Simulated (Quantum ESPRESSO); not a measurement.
The Cl K edge of atom 2 in AgCl (Pm-3m), with 8 Ag at 2.97 Å (cubic, site symmetry m-3m), was computed in 2 ways: excited-electron core hole (neutral cell) and no core hole. Program and functional: Quantum ESPRESSO XSpectra, PBEsol, Lorentzian half width 0.32 eV up to 4 eV, rising linearly to 2.5 eV at 25 eV; cells of 2 and 8 atoms (the run without a hole in the smaller).

Each run is counted from its own lowest empty level or Fermi level and scaled to a mean of 1 over its first 20 eV.

| E (eV) | run 1 | run 2 |
| --- | --- | --- |
| -2.0 | 0.06 | 0.03 |
| -1.0 | 0.12 | 0.05 |
| 0.0 | 0.71 | 0.09 |
| 1.0 | 1.34 | 0.25 |
| 2.0 | 0.51 | 0.65 |
| 3.0 | 0.96 | 2.26 |
| 4.0 | 1.65 | 1.22 |
| 5.0 | 1.01 | 0.65 |
| 6.0 | 0.99 | 1.14 |
| 7.0 | 0.77 | 1.39 |
| 8.0 | 1.01 | 1.40 |
| 9.0 | 0.88 | 1.22 |
| 10.0 | 0.83 | 1.08 |
| 11.0 | 0.87 | 1.09 |
| 12.0 | 0.87 | 0.96 |
| 13.0 | 0.80 | 0.91 |
| 14.0 | 0.76 | 0.89 |
| 15.0 | 0.85 | 0.87 |
| 16.0 | 1.02 | 0.82 |
| 17.0 | 1.21 | 0.82 |
| 18.0 | 1.35 | 0.89 |
| 19.0 | 1.36 | 1.00 |
| 20.0 | 1.32 | 1.13 |
| 21.0 | 1.30 | 1.22 |
| 22.0 | 1.29 | 1.26 |
| 23.0 | 1.25 | 1.29 |
| 24.0 | 1.19 | 1.30 |
| 25.0 | 1.11 | 1.28 |
| 26.0 | 1.06 | 1.25 |
| 27.0 | 1.04 | 1.20 |
| 28.0 | 1.04 | 1.15 |
| 29.0 | 1.05 | 1.10 |
| 30.0 | 1.06 | 1.07 |
| 31.0 | 1.07 | 1.06 |
| 32.0 | 1.06 | 1.06 |

Question: Which run is which?

Run 1: excited-electron core hole (neutral cell) (area from −2 to 6 eV 6.7, main maxima 0.8 eV (1.48), 4.0 eV (1.65), 8.0 eV (1.01) and 18.4 eV (1.37)). Run 2: no core hole (area from −2 to 6 eV 5.6, main maxima 3.3 eV (2.72), 6.7 eV (1.43), 8.2 eV (1.41) and 23.9 eV (1.30)). With each curve scaled to its own mean, the area from −2 to 6 eV with the hole is 6.7 against 5.6, and the centre of weight from −1 to 20 eV moves by +0.2 eV: the hole pulls the absorber's empty states down.

Wall times in the study that this comes from, which may hold more runs than are used here (PBEsol, AgCl, cutoff 51 Ry), on shared hosts:

| program | run | atoms | k-mesh | core hole | hardware | wall time |
| --- | --- | --- | --- | --- | --- | --- |
| Quantum ESPRESSO's pw.x | SCF | 2 | 8×8×8 | – | 4 MPI ranks of Intel Xeon 6975P-C (Granite Rapids) | 3.4 s |
| Quantum ESPRESSO's xspectra.x | a stored spectrum broadened anew | 2 | 9×9×9 | – | 1 thread of Intel Xeon 6975P-C (Granite Rapids) | 5.4 s |
| Quantum ESPRESSO's pw.x | SCF | 8 | 5×5×5 | XCH | 4 MPI ranks of Intel Xeon 6975P-C (Granite Rapids) | 16 s |
| Quantum ESPRESSO's xspectra.x | a stored spectrum broadened anew | 8 | 6×6×6 | XCH | 1 thread of Intel Xeon 6975P-C (Granite Rapids) | 2.5 s |

Each time is that of one step. Some steps read the files of earlier runs, which need not all be listed here.

[Hosts, paths, dates, database ids (printed as entryN), source tags and the programs' standing remarks are cut or masked in the printed files.]

[Lists of maxima count a maximum above −3 eV only where it reaches 4 % of the highest in the window and stands out from its surroundings by 2 % of it (1.5 % where it reaches 55 %); shoulders and weaker maxima are passed over, and of the rest the first, up to two pre-edge ones and the few strongest are named.]

[This study's Quantum ESPRESSO runs used version 7.5.]
